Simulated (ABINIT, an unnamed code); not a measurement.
```json
{"subject": "Ho (P6_3/mmc): phonons by linear response", "lattice_ang": [[3.5836, 0.0, 0.0], [-1.7918, 3.1035, 0.0], [0.0, 0.0, 5.5989]], "atoms": [["Ho", 0.3333, 0.6667, 0.25], ["Ho", 0.6667, 0.3333, 0.75]], "method": "DFT PBE, scalar-relativistic, plane waves, PseudoDojo norm-conserving, 4f in core pseudopotentials", "program": "ABINIT 10.8.3", "settings_of_one_run": "cutoff 21 Ha, 9×9×6 k-mesh, nonlocal form Legendre, Gaussian occupations, smearing width 0.01 Ha, tolvrs 1.00e-10, 3×3×2 q-mesh", "notes": "The files freeze the 4f shell of Ho into the core, so its moment is left out. The program’s warnings: ASR/=0 not allowed with q/=0 => ASR reset to 0 locally \n. The base run prints -0.53 GPa, mostly the error of a finite basis; the relaxation, with a smoothed and higher cutoff, had brought the cell to rest. These are harmonic frequencies at zero temperature: anharmonic shifts and linewidths and thermal expansion are left out. Spin-orbit coupling is left out, which can matter for the heavy elements here. In a metal the frequencies hang on the k mesh and the smearing, most of all near Kohn anomalies. The 4f electrons are frozen in the core as for a trivalent ion, so their moments and any magnetic order are left out. Electron-phonon sums were run after this but are left out, since no second program bore their λ out within 30 %; a λ that a log prints is not taken as a result.", "results": {"space_group_after_relaxation": "P6_3/mmc", "volume_per_atom": "31.1 Å³", "highest_optical_zone_centre_mode_no_lo_to_term": "111.0 cm⁻¹", "lowest_optical_zone_centre_mode": "65.4 cm⁻¹", "q_mesh": "3×3×2", "lowest_mode_on_the_q_mesh_acoustic_ones_at_the_zone_centre_apart": "47.7 cm⁻¹", "zero_point_energy_per_atom": "14.6 meV", "heat_capacity_at_300_k": "24.6 J/(mol atoms K)", "vibrational_entropy_at_300_k": "50.5 J/(mol atoms K)", "imaginary_modes_on_the_q_mesh": "none"}}
```

Wall times in the study that this comes from, which may hold more runs than are used here (ABINIT, PBE, Ho, 2 atoms), on shared hosts:

| run | k-mesh | cutoff | q-mesh | hardware | wall time |
| --- | --- | --- | --- | --- | --- |
| single point | 6×6×4 | 21 Ha | – | 8 MPI ranks of Arm Neoverse V2 | 3.8 s |
| relax cell and atoms | 9×9×6 | 27 Ha | – | 8 MPI ranks of Arm Neoverse V2 | 44 s |
| single point | 9×9×6 | 21 Ha | – | 8 MPI ranks of Arm Neoverse V2 | 8.9 s |
| zone-centre linear response | 9×9×6 | 21 Ha | – | 8 MPI ranks of Arm Neoverse V2 | 33 s |
| phonons by linear response | 9×9×6 | 21 Ha | 3×3×2 | 8 MPI ranks of Arm Neoverse V2 | 11 min |
| phonon dispersion | 9×9×6 | 21 Ha | 3×3×2 | 1 thread of Arm Neoverse V2 | 0.54 s |
| phonon density of states | 9×9×6 | 21 Ha | 3×3×2 | 1 thread of Arm Neoverse V2 | 0.56 s |

Each time is that of one step. Some steps read the files of earlier runs, which need not all be listed here.

[Host names and launcher messages were left out of these logs when they were recorded.]

[Logs are printed without paths, hosts, clocks, repeated set-up lines and the standing remarks that a program may print on its own settings, such as how far it seeks lower states.]

[Hosts, paths, dates, database ids (printed as entryN), source tags and the programs' standing remarks are cut or masked in the printed files.]
